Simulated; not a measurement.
## EuNbO3: unfolded bands

Aim: the bands of EuNbO3 unfolded onto the small cell's zone, to see what the superstructure does to them. Spin–orbit coupling is left out of the bands unless a step names it.

Program: an electronic-structure code. Level of theory: DFT, LDA+U, plane-wave PAW, default files, scalar-relativistic. Results are calculated unless marked as measured.

### Step 1. The structure

The structure is tetragonal, space group I4/mcm (No. 140). Conventional cell: a = 5.687 Å, b = 5.687 Å, c = 8.051 Å, α = 90.00°, β = 90.00°, γ = 90.00°. Nearest to Eu lie 12 O at 2.76 to 2.93 Å. Nearest to Nb lie 6 O at 2.01 Å. O has 2 Nb at 2.01 Å and 4 Eu at 2.84 Å nearest. Nearest to O lie 2 Nb at 2.01 Å and 4 Eu at 2.76 to 2.93 Å. Farther neighbours and most contacts between anions are not listed.

### Step 2. Effective bands

The supercell folds the bands of 2 small cells together. Projecting each state on the small cell's wave vectors undoes that and gives the initial-state part of what angle-resolved photoemission maps, without matrix elements.

Input file input.yaml:

```yaml
crystal:
  lattice:
    - [-2.84345, 2.84345, 4.0257]
    - [2.84345, -2.84345, 4.0257]
    - [2.84345, 2.84345, -4.0257]
  atoms:
    - { symbol: Eu, position: [0.25, 0.75, 0.5], spin: 7.0 }
    - { symbol: Eu, position: [0.75, 0.25, 0.5], spin: 7.0 }
    - { symbol: Nb, position: [0.5, 0.5, 0.0] }
    - { symbol: Nb, position: [0.0, 0.0, 0.0] }
    - { symbol: O, position: [0.75, 0.75, 0.0] }
    - { symbol: O, position: [0.25, 0.25, 0.0] }
    - { symbol: O, position: [0.765, 0.735, 0.5] }
    - { symbol: O, position: [0.265, 0.765, 0.03] }
    - { symbol: O, position: [0.235, 0.265, 0.5] }
    - { symbol: O, position: [0.735, 0.235, 0.97] }
magnetization:
  spin_polarized: true
kpoints:
  mp_grid: { grid: [6, 6, 6] }
  band_path:
    path:
      - [[0.0, 0.0, 0.0], [0.0, 0.0, 0.5], [0.25, 0.25, 0.25], [0.0, 0.5, 0.0], [0.0, 0.0, 0.0], [0.5, 0.5, -0.5], [0.374724, 0.625276, -0.374724]]
      - [[-0.374724, 0.374724, 0.374724], [0.0, 0.0, 0.0]]
      - [[0.0, 0.0, 0.5], [-0.249447, 0.249447, 0.5]]
      - [[0.5, 0.5, -0.249447], [0.5, 0.5, -0.5]]
    npoints: 5
scf:
  occupations: { method: fermi_dirac, width: 0.02 }
  n_extra_bands: 10
hamiltonian:
  xc: lda
  pseudopotentials: { kind: paw }
  hubbard: [{ species: Eu, l: f, u_eff: 6 }]
output:
  forces: true
  stress: true
  dos:
    projected: true
    de: 0.05
    e_range: [-30, 12]
    nscf_kmesh: { grid: [10, 10, 10] }
  fatbands: true
  eigenstates:
    kpoints:
      - [0.0, 0.0, 0.0]
      - [0.0, 0.0, 0.06247688]
      - [0.0, 0.0, 0.12495375]
      - [0.0, 0.0, 0.18743062]
      - [0.0, 0.0, 0.2499075]
      - [0.0, 0.0, 0.31238438]
      # [... 46 more points ...]
      - [-0.37472275, -0.37509275, 0.37472275]
      - [-0.43726888, -0.43763888, 0.43726888]
    e_range: [-9.0, 7.0]
    unfold: { supercell_matrix: [[-1, 0, 1], [1, 0, 1], [0, 1, -1]] }
```

The run is started by

```bash
> dft run input.yaml --threads 4 --pin off --max-ram 10240MiB --backend cpu --events-out ev --progress --plain --runs-dir out
```

Numbers of over 12 decimals in the logs are rounded to 6 here.

The log of the run:

```text
Warning: the band count 58 (scf.n_extra_bands) hosts the net moment |M| = 14.0000 μB (N_el = 96) but caps the reachable moment at 2·n_bands − N_el = 20.0000 μB, below the 66 bands that the automatic rule leaves for it — a moment growing past the seed, or the majority channel's smearing tail, pins there with fewer empty majority states than that count leaves; raise or omit scf.n_extra_bands unless the cap is intended
Eu: projections on atomic orbitals take those of the free atom [Kr 4d10] 4f7 5s2 5p6 5d0 6s2, of charge +0.00 (hamiltonian.pseudopotentials.projection_atoms); the dataset's partial waves leave at most 1.0e-3 of an orbital's norm unspanned inside its sphere
Nb: projections on atomic orbitals take those of the free atom [Ar 3d10] 4s2 4p6 4d4 5s1, of charge +0.00 (hamiltonian.pseudopotentials.projection_atoms); the dataset's partial waves leave at most 4.9e-6 of an orbital's norm unspanned inside its sphere
O: projections on atomic orbitals take those of the free atom [He] 2s2 2p4, of charge +0.00 (hamiltonian.pseudopotentials.projection_atoms); the dataset's partial waves leave at most 1.9e-8 of an orbital's norm unspanned inside its sphere
scf.n_extra_bands = 10 over 48 filled bands (N_el = 96.0): the run solves 58 bands
Engine: dft, x86_64-unknown-linux-gnu
Pseudopotentials: kind: paw
Pseudopotential: Eu, paw, valence charge 17, recommended cutoff 420 eV (normal), Eu.paw
Pseudopotential: Nb, paw, valence charge 13, recommended cutoff 420 eV (normal), Nb.paw
Pseudopotential: O, paw, valence charge 6, recommended cutoff 420 eV (normal), O.paw
Functional definition: SPW92
  exchange = slater_x
  correlation = pw_c
Crystal: 10 atoms, lattice volume = 130.194 Å³
Basis set: ecut = 420 eV, 2637 PW (Γ)
Bands: 70, of which v1, the nominal top of the filled ones, is band 48 counted from 1 (47 counted from 0)
Symmetry: 16 space group operations
Space group: I4/mcm (ITA 140), of the structure as read, at distance tolerance 5.1e-5 Å
Magnetic group: BNS 140.541 (UNI 1201), of the structure as read, at distance tolerance 5.1e-5 Å
k-points: 30 of 216
Non-local potential: Eu, projectors of the file, l = 0: 3, l = 1: 2, l = 2: 2, l = 3: 3
Non-local potential: Nb, projectors of the file, l = 0: 3, l = 1: 2, l = 2: 2, l = 3: 1
Non-local potential: O, projectors of the file, l = 0: 2, l = 1: 2, l = 2: 1
PAW form: soft (Blöchl's): semilocal exchange-correlation on the pseudo side does not see the compensation charge
PAW frozen core: Eu, regenerated for the run's functional, and the local potential with it (the file was generated under x = pbe(κ = 0.804, μ = 0.219515), c = pbe(β = 0.066725))
PAW frozen core: Nb, regenerated for the run's functional, and the local potential with it (the file was generated under x = pbe(κ = 0.804, μ = 0.219515), c = pbe(β = 0.066725))
PAW frozen core: O, regenerated for the run's functional, and the local potential with it (the file was generated under x = pbe(κ = 0.804, μ = 0.219515), c = pbe(β = 0.066725))
PAW one-centre angular grid: Eu, 590 points (default); XC on 64 Gauss nodes
PAW one-centre angular grid: Nb, 590 points (default); XC on 64 Gauss nodes
PAW one-centre angular grid: O, 110 points (default); XC on 64 Gauss nodes
Initial density: superposition of atomic densities (chi_scale 0.1, normalization cell, long waves kept (reshape's long-wave potential 0.01 eV rms))
Initial wavefunctions: pseudopotential atomic-orbital guess
Functional: x = slater, c = lda
SCF iter   1: F=—  HF=-29359.934241 eV  |F-HF|=—  |Δ(HF+E_count)|=         —  Δρ=4.83e-2 (↑4.83e-2 ↓4.20e-2)  dr2=8.04e0  dr2_m=7.76e-1  M=13.350 μB ∫|m|=13.731 μB  β_m=0.30  ethr=3.10e-3  ⟨swp⟩=6.0  Hψ=15085  notcnv=0  defer=156
preconditioner: auto → Kerker (q_TF=auto, 2.593 Å⁻¹)  [metal: Δε(μ)=0.018 eV  Ē_g=14.131 eV  σ=0.020 eV  W_gap=0.22  n_scr=50 (ndim 8)  ℏωp=28.4 eV  f_vac=0.000  D(μ)=4.74/eV (n_scr^D=26)]
spin=Collinear: Kerker preconditioning applied to the charge; magnetization (m = ρ↑ − ρ↓) channel mixes plain (no charge-response kernel on spin).
SCF iter   2: F=—  HF=-29359.593981 eV  |F-HF|=—  |Δ(HF+E_count)|=   3.40e-1  Δρ=3.42e-2 (↑3.42e-2 ↓2.70e-2)  dr2=3.28e0  dr2_m=4.05e-1  M=13.589 μB ∫|m|=13.856 μB  β_m=0.52  ethr=3.10e-3  ⟨swp⟩=3.2  Hψ=7476  notcnv=0
SCF iter   3: F=—  HF=-29361.096631 eV  |F-HF|=—  |Δ(HF+E_count)|=    1.50e0  Δρ=1.68e-2 (↑1.68e-2 ↓8.63e-3)  dr2=4.98e-1  dr2_m=6.55e-2  M=13.903 μB ∫|m|=14.172 μB  β_m=0.74  ethr=3.10e-3  ⟨swp⟩=3.3  Hψ=9593  notcnv=0
SCF iter   4: F=—  HF=-29361.594770 eV  |F-HF|=—  |Δ(HF+E_count)|=   4.98e-1  Δρ=5.02e-3 (↑5.02e-3 ↓3.31e-3)  dr2=4.31e-2  dr2_m=8.51e-3  M=13.938 μB ∫|m|=14.221 μB  β_m=0.72  ethr=5.19e-4  ⟨swp⟩=4.9  Hψ=10869  notcnv=0  defer=9
SCF iter   5: F=—  HF=-29361.599610 eV  |F-HF|=—  |Δ(HF+E_count)|=   4.84e-3  Δρ=1.26e-3 (↑1.21e-3 ↓1.26e-3)  dr2=9.45e-3  dr2_m=2.70e-4  M=13.928 μB ∫|m|=14.221 μB  β_m=0.68  ethr=4.49e-5  ⟨swp⟩=5.2  Hψ=8974  notcnv=0  defer=11
SCF iter   6: F=—  HF=-29361.604690 eV  |F-HF|=—  |Δ(HF+E_count)|=   5.08e-3  Δρ=1.88e-3 (↑1.88e-3 ↓8.20e-4)  dr2=6.43e-3  dr2_m=1.07e-3  M=13.923 μB ∫|m|=14.217 μB  β_m=0.84  ethr=9.84e-6  ⟨swp⟩=3.7  Hψ=9066  notcnv=0  defer=6
SCF iter   7: F=—  HF=-29361.609520 eV  |F-HF|=—  |Δ(HF+E_count)|=   4.83e-3  Δρ=2.61e-4 (↑2.61e-4 ↓2.56e-4)  dr2=7.81e-4  dr2_m=1.99e-6  M=13.920 μB ∫|m|=14.216 μB  β_m=0.92  ethr=6.70e-6  ⟨swp⟩=3.2  Hψ=8829  notcnv=0  defer=3
SCF iter   8: F=—  HF=-29361.609317 eV  |F-HF|=—  |Δ(HF+E_count)|=   2.03e-4  Δρ=9.16e-5 (↑9.16e-5 ↓7.63e-5)  dr2=7.10e-5  dr2_m=4.16e-7  M=13.920 μB ∫|m|=14.218 μB  β_m=0.96  ethr=8.13e-7  ⟨swp⟩=2.9  Hψ=6446  notcnv=0  defer=1
Bands: 58, of which v1, the nominal top of the filled ones, is band 48 counted from 1 (47 counted from 0)
Initial density: handed on by an earlier stage of this run
iter 1 solved again at ethr=7.51e-8 eV; its pass at ethr=1.04e-6 eV (dr2=7.21e-5 eV) is discarded
SCF iter   1: F=—  HF=-29361.609323 eV  |F-HF|=—  |Δ(HF+E_count)|=         —  Δρ=1.03e-4 (↑1.03e-4 ↓7.76e-5)  dr2=8.29e-5  dr2_m=1.02e-6  M=13.920 μB ∫|m|=14.218 μB  ethr=7.51e-8  ⟨swp⟩=2.6  Hψ=27279  notcnv=0
iteration 1: the SCF starts in the orbital order of the open f shells that the search before it chose, by its bands or by converging an SCF in each of two, with that order's moments; no other order was found more than 0.2 meV higher (one found slightly lower counts as degenerate)
preconditioner: auto → Resta (q_TF=auto, 2.593 Å⁻¹)  ε∞=6.2  [insulator: Δε(μ)=0.052 eV  Ē_g=12.485 eV  σ=0.020 eV  W_gap=0.57  n_scr=50 (ndim 8)  ℏωp=28.4 eV  f_vac=0.001  D(μ)=3.76/eV (n_scr^D=26)  ε∞_Penn≈6.2]
spin=Collinear: Resta preconditioning applied to the charge; magnetization (m = ρ↑ − ρ↓) channel mixes plain (no charge-response kernel on spin).
SCF iter   2: F=—  HF=-29361.609350 eV  |F-HF|=—  |Δ(HF+E_count)|=         —  Δρ=1.81e-4 (↑1.81e-4 ↓1.01e-4)  dr2=1.54e-4  dr2_m=5.66e-6  M=13.922 μB ∫|m|=14.218 μB  β_m=0.30  ethr=7.51e-8  ⟨swp⟩=3.2  Hψ=7329  notcnv=0
Mixer restart at iter 2: flushing history
SCF iter   3: F=—  HF=-29361.609322 eV  |F-HF|=—  |Δ(HF+E_count)|=   2.79e-5  Δρ=7.20e-5 (↑7.20e-5 ↓6.20e-5)  dr2=5.39e-5  dr2_m=4.59e-7  M=13.921 μB ∫|m|=14.218 μB  β_m=0.40  ethr=7.51e-8  ⟨swp⟩=2.0  Hψ=5379  notcnv=0
SCF iter   4: F=—  HF=-29361.609308 eV  |F-HF|=—  |Δ(HF+E_count)|=   1.40e-5  Δρ=2.63e-5 (↑2.06e-5 ↓2.63e-5)  dr2=9.36e-6  dr2_m=3.70e-8  M=13.921 μB ∫|m|=14.217 μB  β_m=0.56  ethr=5.62e-8  ⟨swp⟩=2.3  Hψ=5141  notcnv=0
SCF iter   5: F=—  HF=-29361.609304 eV  |F-HF|=—  |Δ(HF+E_count)|=   4.02e-6  Δρ=1.08e-5 (↑1.08e-5 ↓9.18e-6)  dr2=4.58e-7  dr2_m=1.78e-8  M=13.921 μB ∫|m|=14.217 μB  β_m=0.78  ethr=9.75e-9  ⟨swp⟩=2.2  Hψ=5402  notcnv=0
SCF iter   6: F=-29361.609304 eV  HF=-29361.609304 eV  |F-HF|=5.60e-8  |Δ(HF+E_count)|=   5.34e-8  Δρ=3.92e-6 (↑3.92e-6 ↓3.86e-6)  dr2=6.59e-8  dr2_m=2.78e-10  M=13.921 μB ∫|m|=14.217 μB  ethr=1.04e-10  ⟨swp⟩=5.4  Hψ=17454  notcnv=0
SCF 1 converged in 6 iterations: F = -29361.609304 eV  dr2 = 6.59e-8
  greatest PAW one-centre occupation: 1.000 electrons in one spin orbital (limit 2), on the Eu atom at site 1 (counted from 0), in its partial waves of l = 0
NSCF: frozen V_eff on 49 k-points
NSCF: frozen V_eff on 102 k-points
[...]
SCF converged after 14 iterations (8 of them in the search for the orbital order of the open f shells)
Magnetization: 13.9212 μB (54.9606 up, 41.0394 down)
Absolute magnetization: 14.2172 μB (∫|ρ↑−ρ↓|, with the PAW one-centre terms)
Spin contamination: 0.1167 ħ² per cell (⟨S²⟩ above its minimum at these occupations)
Per-site moments (μB) at R_I (Å): [(6.835132, 1.138949), (6.835132, 1.138949), (-0.017159, 0.830301), (-0.017159, 0.830301), (-0.015173, 0.830301), (-0.015173, 0.830301), (-0.015181, 0.830873), (-0.015181, 0.830873), (-0.015181, 0.830873), (-0.015181, 0.830873)]
Free energy (F): -29361.609304 eV
Harris-Foulkes:  -29361.609304 eV  (|F-HF|=5.60e-8)
Internal energy: -29361.604045 eV  (E = F + TS)
E sigma→0 (E₀):  -29361.606675 eV
Entropy (-TS):   -0.005260 eV (-0.526 meV/atom)
Fermi energy:    14.801143 eV
--- Per-component energies (eV) ---
  E_band       = -81.320504
  E_kinetic    = 2537.151836
  E_local      = -6568.352028  (includes V_loc(G=0)·N_el)
  E_nonlocal   = 1522.162601
  E_hartree    = 2384.324524
  E_xc         = -1135.258749
  E_vxc        = -1389.781293  (∫ρ·V_xc dr)
  E_hubbard    = 0.227478  (on-site DFT+U / exact-exchange correction)
  E_vhub       = -41.547584  (the Hubbard potential's part of the band-sum identity)
  E_paw        = -19199.792568  (= ΣΔE_a)
  E_vpaw       = -909.625460  (= ΣTr[D̂ρ^β])
  E_aug_tail   = 0.015011  (compensation charges beyond the density's cutoff)
  E_ewald      = -8905.784844
  E_core_change = 3.702694  (= ΣΔE_core)
  E_smearing   = -0.005260  (= −TS)
  E_closure    = -0.000000  (closes the sum)
  Σ components = -29361.609304   (vs F -29361.609304, Δ=0.00e0)
--- Forces (eV/Å), atoms counted from 1 ---
  atom   1  Eu     0.00000000    -0.00000000     0.00000000
  atom   2  Eu     0.00000000    -0.00000000     0.00000000
  atom   3  Nb     0.00000000    -0.00000000    -0.00000000
  atom   4  Nb     0.00000000     0.00000000    -0.00000000
  atom   5  O     -0.00000000     0.00000000     0.00000000
  atom   6  O     -0.00000000    -0.00000000     0.00000000
  atom   7  O     -0.04001572     0.04001572     0.00000000
  atom   8  O      0.04001572     0.04001572     0.00000000
  atom   9  O      0.04001572    -0.04001572     0.00000000
  atom  10  O     -0.04001572    -0.04001572     0.00000000
  max |Σ_I F_I| component: 6.31e-30 eV/Å
--- Stress (GPa, compression-positive) ---
       -6.207979       0.000000       0.000000
        0.000000      -6.207979       0.000000
       -0.000000      -0.000000      -6.014006
  P = ⅓ Tr σ = -6.1433 GPa (-61.433 kbar)
--- Band table (eV; the first three rows and the last of 60) ---
  k-point 0 ↑: bands = [... 44 lower, 12.1746, 12.2068, 12.2087, 12.2087, 12.3394, 12.3738, 12.3738, 12.3939, ... 6 higher]
  k-point 1 ↑: bands = [... 44 lower, 12.1350, 12.1538, 12.1820, 12.1827, 12.2464, 12.2762, 12.2893, 12.2907, ... 6 higher]
  k-point 2 ↑: bands = [... 44 lower, 12.0700, 12.1066, 12.1091, 12.1128, 12.1220, 12.1543, 12.1712, 12.1762, ... 6 higher]
  k-point 29 ↓: bands = [... 44 lower, 16.2414, 16.8882, 17.8394, 18.0464, 18.0860, 18.1865, 18.9651, 19.3736, ... 6 higher]
Occupation matrices written to <dir>
```

The job ended after 19 s (4 threads of AMD EPYC 9R45 (Zen 5), shared host; peak memory 1.5 GiB; 70 s of CPU time).

Numbers from this step:

```
free energy                                    : -29361.6093 eV
energy at zero smearing                        : -29361.6067 eV
smearing term TS                               : 0.005260 eV
Fermi energy                                   : 14.80 eV
magnetization                                  : 13.92 μB
absolute magnetization                         : 14.22 μB
symmetry operations                            : 16
pressure                                       : -6.143 GPa
zero of energy                                 : Fermi level
share of occupied states in no projected shell : 0.0032 of the occupied states in the window
DOS at the Fermi level                         : 2.545 states/eV/cell
```

A(k,E), total, spin up over k along the path and E. Zero: Fermi level.

Ten even steps from '0' (0.0 eV⁻¹) to '9' (15.2 eV⁻¹), each cell a mean:
```
001000000011000020000000000000
001000000002000100000000000000
010000000001100200000000000000
010110000000201000000000000000
310000000000031000000000000000
000000000000000000000000000000
100000000000011000011000000000
798677887789978878888888779887
001221111110000001111111211111
000000000000000000000000000000
000000011100000000022000022111
422220100010243002311310112200
000001111112101332000022100010
430001123212242100000002000013
013111110111201200000000100000
333543000002233310000001310000
000122221221100220000011200000
000000101001000022000021000022
000000000010000013201310001200
000000000110000002344310033000
000011122200000000133111122332
000000001000000000000000000001
```
Columns: k along the path (Å⁻¹) from 0 to 5.90 (not evenly spaced); rows upwards: E (eV) from -8.61 to 0.571.

A(k,E), total, spin dn over k along the path and E. Zero: Fermi level.

Ten even steps from '_' (0.0 eV⁻¹) to '@' (9.1 eV⁻¹), each cell a mean:
```
____::______________::..________::__________________________
____..________________--______::____________________________
__::______..__________....____--____________________________
__--__..::______________==__--__________________..__________
##::::____________________##--______________________________
____________________________________________________________
____________________________________________________________
____________________________________________________________
____________________________________________________________
____________________________________________________________
..____________..::..______..________--++**::______--++::::::
##==++----....______::::--##==....==--____----__::....==____
++..______----::::::::--++++==##++..________--++::______==..
..##::____::--==++++::--==::==..______________--::________**
::..##--::::..______::::::::..--________________::______..__
==++==@@@@**..______::==++==++==..____________::++--____..__
__..____..::========--::..____==**__________..--::________::
____..____....______..::______..--==______..==::______..--..
____..______..______::__________::++++++++**::..__--++--____
______..____....__::--____________--==------..____..--::____
______......::==++==________________--====::......--==--++++
________________..________________________________________..
```
Columns: k along the path (Å⁻¹) from 0 to 5.90 (not evenly spaced); rows upwards: E (eV) from -8.61 to 0.571.

Electronic bands along the path, in eV, zero at the Fermi level; # counts the bands kept:

| point | up #33 | up #34 | up #35 | up #36 | down #19 | down #20 | down #21 | down #22 |
| --- | --- | --- | --- | --- | --- | --- | --- | --- |
| Γ | -1.32 | -1.32 | -1.32 | 0.91 | -1.27 | -1.27 | -1.26 | 1.57 |
| 0.40 of the way | -1.13 | -0.33 | -0.31 | 1.52 | -1.18 | -0.33 | -0.31 | 1.97 |
| X | -0.75 | 1.38 | 1.39 | 1.42 | -0.99 | 1.35 | 1.35 | 1.39 |
| 0.40 of the way | -0.53 | 1.25 | 1.38 | 1.39 | -0.74 | 1.21 | 1.35 | 1.38 |
| P | 0.36 | 0.36 | 1.41 | 1.41 | 0.26 | 0.26 | 1.37 | 1.37 |
| 0.40 of the way | 0.45 | 0.45 | 1.22 | 1.22 | 0.36 | 0.36 | 1.20 | 1.20 |
| N | 0.74 | 0.74 | 0.75 | 0.75 | 0.79 | 0.79 | 0.80 | 0.80 |
| 0.60 of the way | -0.80 | -0.75 | -0.74 | 1.43 | -0.81 | -0.73 | -0.72 | 2.03 |
| Γ | -1.32 | -1.32 | -1.32 | 0.91 | -1.27 | -1.27 | -1.26 | 1.57 |
| 0.40 of the way | -1.12 | -0.33 | -0.33 | 1.55 | -1.17 | -0.33 | -0.33 | 2.04 |
| M | -0.74 | 1.33 | 1.33 | 1.56 | -0.97 | 1.28 | 1.28 | 1.53 |
| 0.40 of the way | -0.63 | 1.29 | 1.29 | 1.53 | -0.84 | 1.25 | 1.26 | 1.50 |
| S | -0.12 | 1.06 | 1.08 | 1.46 | -0.27 | 1.00 | 1.06 | 1.48 |
| jump to S0 | -0.12 | 1.06 | 1.08 | 1.46 | -0.27 | 1.00 | 1.06 | 1.48 |
| 0.40 of the way | -0.07 | 0.05 | 0.32 | 1.24 | -0.14 | 0.03 | 0.41 | 1.21 |
| Γ | -1.32 | -1.32 | -1.32 | 0.91 | -1.27 | -1.27 | -1.26 | 1.57 |
| jump to X | -0.75 | 1.38 | 1.39 | 1.42 | -0.99 | 1.35 | 1.35 | 1.39 |
| 0.40 of the way | -0.53 | 1.22 | 1.38 | 1.38 | -0.74 | 1.18 | 1.35 | 1.37 |
| R | 0.35 | 0.37 | 1.34 | 1.46 | 0.24 | 0.27 | 1.34 | 1.42 |
| jump to G | 0.35 | 0.37 | 1.34 | 1.46 | 0.24 | 0.27 | 1.34 | 1.42 |
| 0.60 of the way | -0.52 | 1.19 | 1.31 | 1.49 | -0.72 | 1.14 | 1.29 | 1.45 |
| M | -0.74 | 1.33 | 1.33 | 1.56 | -0.97 | 1.28 | 1.28 | 1.53 |

Of the projections kept (Eu s, Eu d, Eu f, Nb s, Nb d, O s, O p, not projected), the largest for each band there; the rest of the weight can lie on other orbitals:

| point | up #33 | up #34 | up #35 | up #36 | down #19 | down #20 | down #21 | down #22 |
| --- | --- | --- | --- | --- | --- | --- | --- | --- |
| Γ | Nb d 0.88 | Nb d 0.88 | Nb d 0.89 | Eu d 0.94 | Nb d 0.91 | Nb d 0.91 | Nb d 0.91 | Eu d 0.93 |
| X | Nb d 0.92 | Nb d 0.69 | Nb d 0.70 | Nb d 0.71 | Nb d 0.99 | Nb d 0.71 | Nb d 0.71 | Nb d 0.71 |
| P | Nb d 0.80 | Nb d 0.80 | Nb d 0.70 | Nb d 0.70 | Nb d 0.81 | Nb d 0.81 | Nb d 0.71 | Nb d 0.71 |
| N | Nb d 0.62 | Nb d 0.62 | Nb d 0.62 | Nb d 0.62 | Nb d 0.67 | Nb d 0.67 | Nb d 0.66 | Nb d 0.66 |
| Γ | Nb d 0.88 | Nb d 0.88 | Nb d 0.89 | Eu d 0.94 | Nb d 0.91 | Nb d 0.91 | Nb d 0.91 | Eu d 0.93 |
| M | Nb d 0.92 | Nb d 0.70 | Nb d 0.70 | Nb d 0.71 | Nb d 0.99 | Nb d 0.71 | Nb d 0.71 | Nb d 0.71 |

[end of part 1 of 2]

[Logs are printed without paths, hosts, clocks, repeated set-up lines and the standing remarks that a program may print on its own settings, such as how far it seeks lower states.]

[Hosts, paths, dates, database ids (printed as entryN), source tags and the programs' standing remarks are cut or masked in the printed files.]

[Maps of the electrostatic potential energy from the program leave out the sawtooth potential of an applied field or a dipole correction, so their vacuum need not be flat; work functions include it.]
